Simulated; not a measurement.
**The substitutional impurity Te_Cl in ZnCl2 (I-42d) at charge 0**

Aim: the structure, spin and electronic states of Te_Cl in ZnCl2 (I-42d) with charge 0. The model is a cell of 72 host atoms with 1 Cl taken out and 1 Te put in.

Method: plane-wave PAW DFT, PBEsol; relaxation and single points of a defect supercell.

This is a report of a sequence of runs, with most program output left out.

## (1) The structure

The cell holds 72 atoms: 24 Zn, 47 Cl and 1 Te. Its edges and angles: a = 12.697 Å, b = 12.697 Å, c = 19.045 Å, α = 127.7°, β = 127.7°, γ = 77.2°. It derives from ZnCl2 (space group I-42d). Nearest the centre at fractional (0.188, 0.448, 0.341): Te11 at 0.00 Å, Zn26 at 2.27 Å, Zn25 at 2.27 Å, Cl27 at 3.65 Å, Cl63 at 3.65 Å, Cl42 at 3.65 Å, Cl30 at 3.65 Å, Cl28 at 3.79 Å.

The host's dielectric constants go in as inputs: (2.95, 2.95, 3.06) for the electrons alone, (4.67, 4.67, 6.19) with the ions, computed on the host (DFPT, PBEsol).

The cell's shortest repeat is 12.7 Å.

The total moment is held at 1 μB.

## (2) Relaxing the atoms, PBEsol

Each atom starts 0.05 Å or so off its site in a random direction. Forces are taken at one point at (¼, ¼, ¼). The electron count is odd, so at least one spin is unpaired; this run locks the moment at 1 μB.

File q0_M1.relax/input.yaml:

```yaml
crystal:
  lattice:
    - [-5.59994507, 5.59994507, 9.92403999]
    - [5.59994507, -5.59994507, 9.92403999]
    - [8.3999176, 8.3999176, -14.88605998]
  atoms:
    - { symbol: Zn, position: [0.375, 0.125, 0.16666667] }
    - { symbol: Zn, position: [0.0, 0.0, 0.0] }
    - { symbol: Cl, position: [0.05164245, 0.0625, 0.1594283] }
    - { symbol: Cl, position: [0.4375, 0.17664245, 0.32609497] }
    - { symbol: Cl, position: [0.1875, 0.44835755, 0.00723837] }
    - { symbol: Cl, position: [0.32335755, 0.3125, 0.17390503] }
    - { symbol: Zn, position: [0.375, 0.125, 0.5] }
    - { symbol: Zn, position: [0.0, 0.0, 0.33333333] }
    - { symbol: Cl, position: [0.05164245, 0.0625, 0.49276163] }
    - { symbol: Cl, position: [0.4375, 0.17664245, 0.6594283] }
    - { symbol: Te, position: [0.1875, 0.44835755, 0.3405717] }
    - { symbol: Cl, position: [0.32335755, 0.3125, 0.50723837] }
    - { symbol: Zn, position: [0.375, 0.125, 0.83333333] }
    - { symbol: Zn, position: [0.0, 0.0, 0.66666667] }
    - { symbol: Cl, position: [0.05164245, 0.0625, 0.82609497] }
    - { symbol: Cl, position: [0.4375, 0.17664245, 0.99276163] }
    - { symbol: Cl, position: [0.1875, 0.44835755, 0.67390503] }
    - { symbol: Cl, position: [0.32335755, 0.3125, 0.8405717] }
    - { symbol: Zn, position: [0.375, 0.625, 0.16666667] }
    - { symbol: Zn, position: [0.0, 0.5, 0.0] }
    - { symbol: Cl, position: [0.05164245, 0.5625, 0.1594283] }
    - { symbol: Cl, position: [0.4375, 0.67664245, 0.32609497] }
    - { symbol: Cl, position: [0.1875, 0.94835755, 0.00723837] }
    - { symbol: Cl, position: [0.32335755, 0.8125, 0.17390503] }
    - { symbol: Zn, position: [0.375, 0.625, 0.5] }
    - { symbol: Zn, position: [0.0, 0.5, 0.33333333] }
    - { symbol: Cl, position: [0.05164245, 0.5625, 0.49276163] }
    - { symbol: Cl, position: [0.4375, 0.67664245, 0.6594283] }
    - { symbol: Cl, position: [0.1875, 0.94835755, 0.3405717] }
    - { symbol: Cl, position: [0.32335755, 0.8125, 0.50723837] }
    - { symbol: Zn, position: [0.375, 0.625, 0.83333333] }
    - { symbol: Zn, position: [0.0, 0.5, 0.66666667] }
    - { symbol: Cl, position: [0.05164245, 0.5625, 0.82609497] }
    - { symbol: Cl, position: [0.4375, 0.67664245, 0.99276163] }
    - { symbol: Cl, position: [0.1875, 0.94835755, 0.67390503] }
    - { symbol: Cl, position: [0.32335755, 0.8125, 0.8405717] }
    - { symbol: Zn, position: [0.875, 0.125, 0.16666667] }
    - { symbol: Zn, position: [0.5, 0.0, 0.0] }
    - { symbol: Cl, position: [0.55164245, 0.0625, 0.1594283] }
    - { symbol: Cl, position: [0.9375, 0.17664245, 0.32609497] }
    - { symbol: Cl, position: [0.6875, 0.44835755, 0.00723837] }
    - { symbol: Cl, position: [0.82335755, 0.3125, 0.17390503] }
    - { symbol: Zn, position: [0.875, 0.125, 0.5] }
    - { symbol: Zn, position: [0.5, 0.0, 0.33333333] }
    - { symbol: Cl, position: [0.55164245, 0.0625, 0.49276163] }
    - { symbol: Cl, position: [0.9375, 0.17664245, 0.6594283] }
    - { symbol: Cl, position: [0.6875, 0.44835755, 0.3405717] }
    - { symbol: Cl, position: [0.82335755, 0.3125, 0.50723837] }
    - { symbol: Zn, position: [0.875, 0.125, 0.83333333] }
    - { symbol: Zn, position: [0.5, 0.0, 0.66666667] }
    - { symbol: Cl, position: [0.55164245, 0.0625, 0.82609497] }
    - { symbol: Cl, position: [0.9375, 0.17664245, 0.99276163] }
    - { symbol: Cl, position: [0.6875, 0.44835755, 0.67390503] }
    - { symbol: Cl, position: [0.82335755, 0.3125, 0.8405717] }
    - { symbol: Zn, position: [0.875, 0.625, 0.16666667] }
    - { symbol: Zn, position: [0.5, 0.5, 0.0] }
    - { symbol: Cl, position: [0.55164245, 0.5625, 0.1594283] }
    - { symbol: Cl, position: [0.9375, 0.67664245, 0.32609497] }
    - { symbol: Cl, position: [0.6875, 0.94835755, 0.00723837] }
    - { symbol: Cl, position: [0.82335755, 0.8125, 0.17390503] }
    - { symbol: Zn, position: [0.875, 0.625, 0.5] }
    - { symbol: Zn, position: [0.5, 0.5, 0.33333333] }
    - { symbol: Cl, position: [0.55164245, 0.5625, 0.49276163] }
    - { symbol: Cl, position: [0.9375, 0.67664245, 0.6594283] }
    - { symbol: Cl, position: [0.6875, 0.94835755, 0.3405717] }
    - { symbol: Cl, position: [0.82335755, 0.8125, 0.50723837] }
    - { symbol: Zn, position: [0.875, 0.625, 0.83333333] }
    - { symbol: Zn, position: [0.5, 0.5, 0.66666667] }
    - { symbol: Cl, position: [0.55164245, 0.5625, 0.82609497] }
    - { symbol: Cl, position: [0.9375, 0.67664245, 0.99276163] }
    - { symbol: Cl, position: [0.6875, 0.94835755, 0.67390503] }
    - { symbol: Cl, position: [0.82335755, 0.8125, 0.8405717] }
  host:
    repeats: [2, 2, 3]
    atoms:
      - { symbol: Zn, position: [0.75, 0.25, 0.5] }
      - { symbol: Zn, position: [0.0, 0.0, 0.0] }
      - { symbol: Cl, position: [0.1032849, 0.125, 0.4782849] }
      - { symbol: Cl, position: [0.875, 0.3532849, 0.9782849] }
      - { symbol: Cl, position: [0.375, 0.8967151, 0.0217151] }
      - { symbol: Cl, position: [0.6467151, 0.625, 0.5217151] }
basis:
  ecutwfc: 420
  xc_grid: 2
hamiltonian:
  xc: pbesol
kpoints:
  mp_grid: { grid: [1, 1, 1], shift: [0.25, 0.25, 0.25] }
magnetization:
  spin_polarized: true
  initial_magnetization: 1
  spin_locking: { lock_magnetization: hard }
scf:
  occupations: { method: fixed }
  max_iter: 100
output:
  forces: true
  charged_corrections:
    epsilon: [2.95, 2.95, 3.06]
    static_epsilon: [4.67, 4.67, 6.19]
    defect_position: [0.1875, 0.446186, 0.339124]
relax:
  f_tol: 0.03
  max_steps: 80
  random_displacement: { amplitude: 0.05, seed: 3610 }
checkpoint:
  write: "../q0_M1.relax.run"
  compress: false
  write_wavefunctions: true
  write_every: 100000
```

Started as:

```console
$ dft run input.yaml --threads 4 --pin off --max-ram 6594MiB --backend cpu --events-out ev --progress --plain --runs-dir out
```

Run time: 10 min. Hardware: 4 threads of Arm Neoverse V2, shared host; peak memory 4.8 GiB.

The steps of the relaxation:

```
step  energy less that of the first step (eV)  largest force component (eV/Å)
   1                                   0.0000                          4.3765
   2                                  -1.0944                          1.3794
   3                                  -1.5081                          0.1204
   4                                  -1.5208                          0.0857
   5                                  -1.5407                          0.0515
   6                                  -1.5432                          0.0471
   7                                  -1.5436                          0.0126
```

The atoms that moved most (Å, from the sites as typed, ahead of the random displacement, the mean shift of all atoms taken out):

```
atom      dx      dy      dz  length
Te11  -0.480  -0.003   0.024   0.481
Cl63   0.103   0.120   0.213   0.265
Cl42   0.072  -0.111  -0.198   0.238
 Cl6   0.000   0.068   0.132   0.148
 Cl3  -0.008  -0.066  -0.130   0.146
Zn62   0.050   0.093   0.087   0.136
Zn37   0.027  -0.093  -0.093   0.134
Cl58  -0.012  -0.055  -0.106   0.120
```

The largest force component ends at 0.0126 eV/Å, within the tolerance of 0.03 eV/Å. The energy fell by 1.54 eV, counted from the randomly displaced start.

Neighbours of Te11 at the end:

```
atom  distance (Å)
Zn26         2.549
Zn25         2.552
 Cl6         3.563
 Cl3         3.602
Cl21         3.778
Cl52         3.787
 Cl4         3.799
Cl12         3.801
```

## (3) Single point

This run also reports how far each state near the gap is spread, and the spin density at the nuclei.

File q0_M1.point/input.yaml:

```yaml
crystal:
  checkpoint: "../q0_M1.relax.run"
  host: checkpoint
basis:
  ecutwfc: 420
  xc_grid: 2
hamiltonian:
  xc: pbesol
kpoints:
  mp_grid: { grid: [1, 1, 1], shift: [0.25, 0.25, 0.25] }
magnetization:
  spin_polarized: true
  initial_magnetization: 1
  spin_locking: { lock_magnetization: hard }
scf:
  occupations: { method: fixed }
  max_iter: 100
output:
  forces: true
  eigenvalues: true
  charged_corrections:
    epsilon: [2.95, 2.95, 3.06]
    static_epsilon: [4.67, 4.67, 6.19]
    defect_position: [0.1875, 0.446186, 0.339124]
  eigenstates: { localisation: true }
  populations: true
  efg: {}
  band_densities: [{ bands: [v1, v1] }, { bands: [c1, c1] }]
  write_density: true
  write_potential: true
  volumetric_format: npy
checkpoint:
  read: "../q0_M1.relax.run"
  write: "../q0_M1.point.run"
  compress: false
  write_wavefunctions: false
  write_every: 100000
```

The job ended after 1.8 min (4 threads; peak memory 4.3 GiB; 6.8 min of CPU time).

States next to the filling edge at the first k-point, on the run's own zero (eigenstates.tsv). The participation number counts the atoms that a state is spread over, of 72; bands count from 0.

```
spin  band  energy (eV)  occupation  participation  largest share on  share
down   310        1.013        1.00           38.2              Cl42   0.08
down   311        1.051        1.00           45.0              Cl63   0.04
down   312        1.063        1.00           35.5              Cl47   0.08
down   313        1.125        1.00           48.9              Cl27   0.05
down   314        1.889        1.00            5.1              Te11   0.39
down   315        2.093        1.00            3.7              Te11   0.50
down   316        3.067        0.00            1.8              Te11   0.73
down   317        5.779        0.00           68.1               Zn2   0.02
down   318        6.104        0.00           63.6              Zn44   0.03
down   319        6.270        0.00           53.3               Zn2   0.04
down   320        6.322        0.00           51.3              Zn20   0.05
  up   311        1.050        1.00           45.3              Cl35   0.04
  up   312        1.061        1.00           35.4              Cl47   0.08
  up   313        1.121        1.00           48.5              Cl27   0.05
  up   314        1.740        1.00            5.5              Te11   0.37
  up   315        1.919        1.00            3.9              Te11   0.48
  up   316        2.050        1.00            2.1              Te11   0.68
  up   317        5.771        0.00           68.4               Zn2   0.02
  up   318        6.099        0.00           64.3              Zn44   0.03
  up   319        6.266        0.00           53.4               Zn2   0.04
  up   320        6.314        0.00           51.7              Zn20   0.05
  up   321        6.617        0.00           61.7              Zn38   0.03
```

Under PBEsol at one point at (¼, ¼, ¼), the highest filled state is spin down, spread over 4 of 72 atoms, and the lowest empty one, 0.97 eV above it, is spin down, spread over 2 of 72 atoms.

Löwdin populations of the atoms near the centre, and their excess over far atoms of the same element, which can also hold differences between inequivalent host sites (the log counts sites from 0):

```
atom  distance from the centre (Å)  electrons  excess
Te11                          0.48     16.350       -
Zn26                          2.25     10.723   0.084
Zn25                          2.28     10.724   0.085
Cl27                          3.61      7.584   0.008
Cl30                          3.67      7.585   0.009
Cl12                          3.77      7.575  -0.001
Cl21                          3.77      7.574  -0.002
Cl58                          3.82      7.577   0.001
```

The largest moments in the atoms' spheres: Te11 0.34, Cl21 0.02, Cl12 0.01, Cl6 0.01, Cl3 0.01, Cl58 0.01 μB.

Contact couplings A = (2/3) μ0 ge μB gN μN ρs / (2S h), for each element's most abundant magnetic isotope:

```
atom  isotope  distance from the centre (Å)  contact spin density (e/Å³)  A (MHz)
Te11    125Te                          0.48                        -1.36    286.1
Zn25     67Zn                          2.28                       -0.664    -27.6
Zn26     67Zn                          2.25                       -0.660    -27.4
Cl21     35Cl                          3.77                        0.229     14.9
Cl12     35Cl                          3.77                        0.216     14.0
 Cl6     35Cl                          3.92                       0.0686      4.5
 Cl3     35Cl                          3.93                       0.0616      4.0
Zn20     67Zn                          5.77                       0.0625      2.6
 Cl4     35Cl                          4.14                       0.0396      2.6
Cl52     35Cl                          4.12                       0.0392      2.5
```

Spin density in the ab plane at fractional z = 0.341, through the centre, with atoms of Cl and Zn and Te within 0.45 Å of it.

Ten even steps from '0' (0.00 e/Å³) to '9' (0.15 e/Å³), each cell a mean:
```
000000000000000000000000000000000000
000000000000000000000000000000000000
000000000000000000000000000000000000
000000000000000000000000000000000000
000000000000000000000000000000000000
000000000000000000000000000000000000
000000000000000000000000000000000000
000000000000000000000000000000000000
000000000000000000000000000000000000
000000000000000000000000000000000000
000001222100000000000000000000000000
100002355310000000000000000000000001
100000123321000000000000000000000000
000012211000000000000000000000000000
000136975310000000000000000000000000
000014799631000000000000000000000000
000001233210000000000000000000000000
000000000000000000000000000000000000
000000000000000000000000000000000000
000000000000000000000000000000000000
000000000000000000000000000000000000
000000000000000000000000000000000000
000000000000000000000000000000000000
000000000000000000000000000000000000
```
Columns run along a (12.7 Å), rows up along b (12.7 Å). Atoms in or near the plane, at fractional coordinates: Cl at (0.44, 0.18), Zn at (0.00, 0.00), Te at (0.19, 0.41), Cl at (0.44, 0.68), Zn at (0.00, 0.49), Cl at (0.19, 0.95), Cl at (0.93, 0.17), Zn at (0.50, 0.00), Cl at (0.69, 0.45), Cl at (0.93, 0.67), Zn at (0.51, 0.51), Cl at (0.69, 0.95).

(Part 1 of 2 ends here.)

[Logs are printed without paths, hosts, clocks, repeated set-up lines and the standing remarks that a program may print on its own settings, such as how far it seeks lower states.]

[Hosts, paths, dates, database ids (printed as entryN), source tags and the programs' standing remarks are cut or masked in the printed files.]

[A defect's name tells the site on which it was built; relaxed atoms can leave that site.]

[For some hosts the program warned that the k-mesh of the response run may be too coarse for force constants and the static dielectric constant; such warnings are not shown here.]
